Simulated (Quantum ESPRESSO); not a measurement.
# Magnetic state of Cs2MnCl4 from several starts, part 3 of 3

Does Cs2MnCl4 prefer parallel or opposed moments, or none?

Quantum ESPRESSO 7.5; PBE with U = 4 eV on Mn d (ortho-atomic projectors); plane waves with GBRV 1.5 PBE potentials, no spin-orbit coupling.

So far, absolute magnetization (μB): step 2 (run 1 (ferro +)) 5.02.

## Step 4: Start 3: antiferro q=(0,1/2,0) +−

The cell is doubled to 14 atoms to hold this order.

Input file pw.in:

```
&CONTROL
  calculation = 'scf'
  prefix = 'pwscf'
  outdir = './tmp'
  pseudo_dir = './pseudo'
  disk_io = 'nowf'
/
&SYSTEM
  ibrav = 0
  celldm(1) = 8
  nat = 14
  ntyp = 4
  ecutwfc = 40
  ecutrho = 280
  nbnd = 79
  occupations = 'smearing'
  smearing = 'fd'
  degauss = 0.00367493
  nspin = 2
  starting_magnetization(1) = 0
  starting_magnetization(2) = 0.3
  starting_magnetization(3) = -0.3
  starting_magnetization(4) = 0
/
&ELECTRONS
  conv_thr = 2.8d-08
  electron_maxstep = 150
  mixing_beta = 0.3
/
ATOMIC_SPECIES
Cs    132.9055 cs_pbe_v1.uspp.F.UPF
Mn1    54.9380 mn_pbe_v1.5.uspp.F.UPF
Mn2    54.9380 mn_pbe_v1.5.uspp.F.UPF
Cl     35.4500 cl_pbe_v1.4.uspp.F.UPF
CELL_PARAMETERS alat
  -0.6070962954485    0.6070962954485    2.0067152021493
   1.2141925908971   -1.2141925908971    4.0134304042985
   0.6070962954485    0.6070962954485   -2.0067152021493
ATOMIC_POSITIONS crystal
Cs      0.3568023700    0.1784011850    0.0000000000
Cs      0.3568023700    0.6784011850    0.0000000000
Cs      0.6431976300    0.3215988150    0.0000000000
Cs      0.6431976300    0.8215988150    0.0000000000
Mn1     0.0000000000    0.0000000000    0.0000000000
Mn2     0.0000000000    0.5000000000    0.0000000000
Cl      0.1485158100    0.0742579050    0.0000000000
Cl      0.1485158100    0.5742579050    0.0000000000
Cl      0.8514841900    0.4257420950    0.0000000000
Cl      0.8514841900    0.9257420950    0.0000000000
Cl      0.5000000000    0.0000000000    0.5000000000
Cl      0.5000000000    0.5000000000    0.5000000000
Cl      0.0000000000    0.2500000000    0.5000000000
Cl      0.0000000000    0.7500000000    0.5000000000
K_POINTS automatic
6 3 6 0 0 0
HUBBARD {ortho-atomic}
U Mn1-3d 4.0000
U Mn2-3d 4.0000
```

Started as:

```
> OMP_NUM_THREADS=1 mpirun -n 4 pw.x -nk 4 -in pw.in > pw.out
```

Log:

```text
     [... lines left out ...]
Program PWSCF v.7.5 starts
     [... lines left out ...]
     number of atoms/cell      =           14
     [... lines left out ...]
     number of electrons       =       122.00
     number of Kohn-Sham states=           79
     kinetic-energy cutoff     =      40.0000  Ry
     charge density cutoff     =     280.0000  Ry
     scf convergence threshold =      2.8E-08
     [... lines left out ...]
      4 Sym. Ops., with inversion, found
     [... lines left out ...]
     number of k points=    34  Fermi-Dirac smearing, width (Ry)=  0.0037
     [... lines left out ...]
     iteration # 10     ecut=    40.00 Ry     beta= 0.30
     [... lines left out ...]
     Magnetic moment per site  (integrated on atomic sphere of radius R)
     atom   1 (R=0.345)  charge=  7.3774  magn=  0.0007
     atom   2 (R=0.345)  charge=  7.3774  magn= -0.0007
     atom   3 (R=0.345)  charge=  7.3774  magn= -0.0007
     atom   4 (R=0.345)  charge=  7.3774  magn=  0.0007
     atom   5 (R=0.246)  charge= 12.9784  magn=  4.4815
     atom   6 (R=0.246)  charge= 12.9784  magn= -4.4815
     atom   7 (R=0.246)  charge=  5.5637  magn=  0.0172
     atom   8 (R=0.246)  charge=  5.5637  magn= -0.0172
     atom   9 (R=0.246)  charge=  5.5637  magn= -0.0172
     atom  10 (R=0.246)  charge=  5.5637  magn=  0.0172
     atom  11 (R=0.246)  charge=  5.5881  magn=  0.0338
     atom  12 (R=0.246)  charge=  5.5881  magn= -0.0338
     atom  13 (R=0.246)  charge=  5.5878  magn=  0.0000
     atom  14 (R=0.246)  charge=  5.5878  magn=  0.0000
     [... lines left out ...]
     Tr[ns(  5)] (up, down, total) =   4.98104  0.23587  5.21691
     [... lines left out ...]
     Tr[ns(  6)] (up, down, total) =   0.23587  4.98104  5.21691
     [... lines left out ...]
     the Fermi energy is     5.9226 ev
!    total energy              =    -942.62462022 Ry
     estimated scf accuracy    <       0.00000002 Ry
     smearing contrib. (-TS)   =      -0.00000000 Ry
     [... lines left out ...]
     total magnetization       =     0.00 Bohr mag/cell
     absolute magnetization    =     9.91 Bohr mag/cell
     convergence has been achieved in  10 iterations
```

The job ended after 10 min (4 MPI ranks of Intel Xeon 6975P-C (Granite Rapids), shared host; peak memory 4.1 GiB; 42 min of CPU time).

Spin moment in the atom's sphere by atom:

```csv
atom,spin moment in the atom's sphere (μB)
Cs1,0.00
Cs2,0.00
Cs3,0.00
Cs4,0.00
Mn5,4.48
Mn6,-4.48
Cl7,0.02
Cl8,-0.02
Cl9,-0.02
Cl10,0.02
Cl11,0.03
Cl12,-0.03
Cl13,0.00
Cl14,0.00
```

Numbers from this step:

```
smearing term TS       : 5.14e-13 eV
magnetization          : 0 μB
absolute magnetization : 9.909 μB
final state            : antiferromagnetic
```

## Step 5: Start 4: no spin polarisation

Input file pw.in:

```
&CONTROL
  calculation = 'scf'
  prefix = 'pwscf'
  outdir = './tmp'
  pseudo_dir = './pseudo'
  disk_io = 'nowf'
/
&SYSTEM
  ibrav = 0
  celldm(1) = 8
  nat = 7
  ntyp = 3
  ecutwfc = 40
  ecutrho = 280
  nbnd = 42
  occupations = 'smearing'
  smearing = 'fd'
  degauss = 0.00367493
/
&ELECTRONS
  conv_thr = 1.4d-08
  electron_maxstep = 150
  mixing_beta = 0.3
/
ATOMIC_SPECIES
Cs    132.9055 cs_pbe_v1.uspp.F.UPF
Mn     54.9380 mn_pbe_v1.5.uspp.F.UPF
Cl     35.4500 cl_pbe_v1.4.uspp.F.UPF
CELL_PARAMETERS alat
  -0.6070962954485    0.6070962954485    2.0067152021493
   0.6070962954485   -0.6070962954485    2.0067152021493
   0.6070962954485    0.6070962954485   -2.0067152021493
ATOMIC_POSITIONS crystal
Cs      0.3568023700    0.3568023700    0.0000000000
Cs      0.6431976300    0.6431976300    0.0000000000
Mn      0.0000000000    0.0000000000    0.0000000000
Cl      0.1485158100    0.1485158100    0.0000000000
Cl      0.8514841900    0.8514841900    0.0000000000
Cl      0.5000000000    0.0000000000    0.5000000000
Cl      0.0000000000    0.5000000000    0.5000000000
K_POINTS automatic
6 6 6 0 0 0
HUBBARD {ortho-atomic}
U Mn-3d 4.0000
```

Log:

```text
     [... lines left out ...]
Program PWSCF v.7.5 starts
     [... lines left out ...]
     number of atoms/cell      =            7
     [... lines left out ...]
     number of electrons       =        61.00
     number of Kohn-Sham states=           42
     kinetic-energy cutoff     =      40.0000  Ry
     charge density cutoff     =     280.0000  Ry
     scf convergence threshold =      1.4E-08
     [... lines left out ...]
     16 Sym. Ops., with inversion, found
     [... lines left out ...]
     number of k points=    30  Fermi-Dirac smearing, width (Ry)=  0.0037
     [... lines left out ...]
     iteration # 11     ecut=    40.00 Ry     beta= 0.30
     [... lines left out ...]
     Tr[ns(  3)] =   5.59726
     [... lines left out ...]
     the Fermi energy is     3.4561 ev
!    total energy              =    -470.93924088 Ry
     estimated scf accuracy    <          3.4E-09 Ry
     smearing contrib. (-TS)   =      -0.00553244 Ry
     [... lines left out ...]
     convergence has been achieved in  11 iterations
```

Wall time 76 s (4 MPI ranks); peak memory 1.1 GiB.

Read from the output:

| Quantity | Value |
| --- | --- |
| smearing term TS | 0.07527 eV |
| final state | non-magnetic (no spin polarisation) |

## Step 6: An input with a fault

One input was spoiled on purpose, to see how the program answers.

pw.in: that of step 5 with these lines changed.

```diff
@@ -9,3 +9,2 @@
   ibrav = 0
-  celldm(1) = 8
   nat = 7
@@ -14,3 +13,3 @@
   ecutrho = 280
-  nbnd = 42
+  nbnd = 44
   occupations = 'smearing'
@@ -18,2 +17,7 @@
   degauss = 0.00367493
+  nspin = 2
+  lspinorb = .true.
+  starting_magnetization(1) = 0
+  starting_magnetization(2) = 0.3
+  starting_magnetization(3) = 0
 /
@@ -21,3 +25,3 @@
   conv_thr = 1.4d-08
-  electron_maxstep = 150
+  electron_maxstep = 75
   mixing_beta = 0.3
@@ -28,6 +32,6 @@
 Cl     35.4500 cl_pbe_v1.4.uspp.F.UPF
-CELL_PARAMETERS alat
-  -0.6070962954485    0.6070962954485    2.0067152021493
-   0.6070962954485   -0.6070962954485    2.0067152021493
-   0.6070962954485    0.6070962954485   -2.0067152021493
+CELL_PARAMETERS angstrom
+  -2.5700921950    2.5700921950    8.4952636300
+   2.5700921950   -2.5700921950    8.4952636300
+   2.5700921950    2.5700921950   -8.4952636300
 ATOMIC_POSITIONS crystal
```

Log:

```text
     [... lines left out ...]
Program PWSCF v.7.5 starts
     Error in routine setup (1):
     spin orbit requires a non collinear calculation
 %%%%%%%%%%%%%%%%%%%%%%%%%%%%%%%%%%%%%%%%%%%%%%%%%%%%%%%%%%%%%%%%%%%%%%%%%%%%%%
     stopping ...
```

The job ended after 0.8 s (4 MPI ranks; peak memory 0.05 GiB).

The program refused the input before any cycle.

The program's message: “setup (1): spin orbit requires a non collinear calculation”

The fault put into the input: spin-orbit coupling without noncolin.

## Step 7: Ranking

An order is kept where moments of 0.15 μB or more survive with the typed signs; meshes match where a doubled cell samples the same k points as the first cell.

Orders:

```csv
start,final state,typed order kept,energy over the lowest (meV a seeded atom),largest site moment (μB),net moment (μB a cell of the first run),mesh matched,CPU time (s)
ferro +,ferromagnetic,yes,19.43,4.495,5,yes,553.3
"antiferro q=(0,0,1/2) +-",antiferromagnetic,yes,0,4.469,0,yes,1881
"antiferro q=(0,1/2,0) +-",antiferromagnetic,yes,8.856,4.482,0,yes,2501
no spin polarisation,non-magnetic,-,5085,0,0,yes,300.9
```

## Step 8: Occupations of the corrected shells in the lowest state

Occupations of the Hubbard shells:

```
block  type  shell  spin  electrons             occupation numbers
    5   Mn1     3d    up       4.98  0.993 0.993 0.998 0.998 0.998
    5   Mn1     3d  down     0.2424  0.020 0.023 0.023 0.082 0.095
    6   Mn2     3d    up     0.2424  0.020 0.023 0.023 0.082 0.095
    6   Mn2     3d  down       4.98  0.993 0.993 0.998 0.998 0.998
```

## Step 9: Outcome

```yaml
lowest_state_found: antiferromagnetic (from antiferro q=(0,0,1/2) +-)
largest_site_moment: 4.47 μB
next_state_with_moments: antiferromagnetic, 8.86 meV a seeded atom higher
state_without_moments_under_the_same_u: 5085 meV a seeded atom higher
```

What this shows: Under a U the spinless run pays the Hubbard penalty of a partly filled shell, so its energy overstates what forming the moments gains. This is the lowest of 4 collinear or spinless starts, no proof of the ground state. In another run degenerate orbitals of a corrected shell are partly filled, so under the U its energy may be too high.

[Logs and program files are shortened in this print: banners, set-up blocks, solver, clock and traceback lines can be left out without a mark of their own.]

[Logs are printed without paths, hosts, clocks, repeated set-up lines and the standing remarks that a program may print on its own settings, such as how far it seeks lower states.]

[Hosts, paths, dates, database ids (printed as entryN), source tags and the programs' standing remarks are cut or masked in the printed files.]

[Where a cell is said to come from a database of computed structures, the database is the Materials Project.]
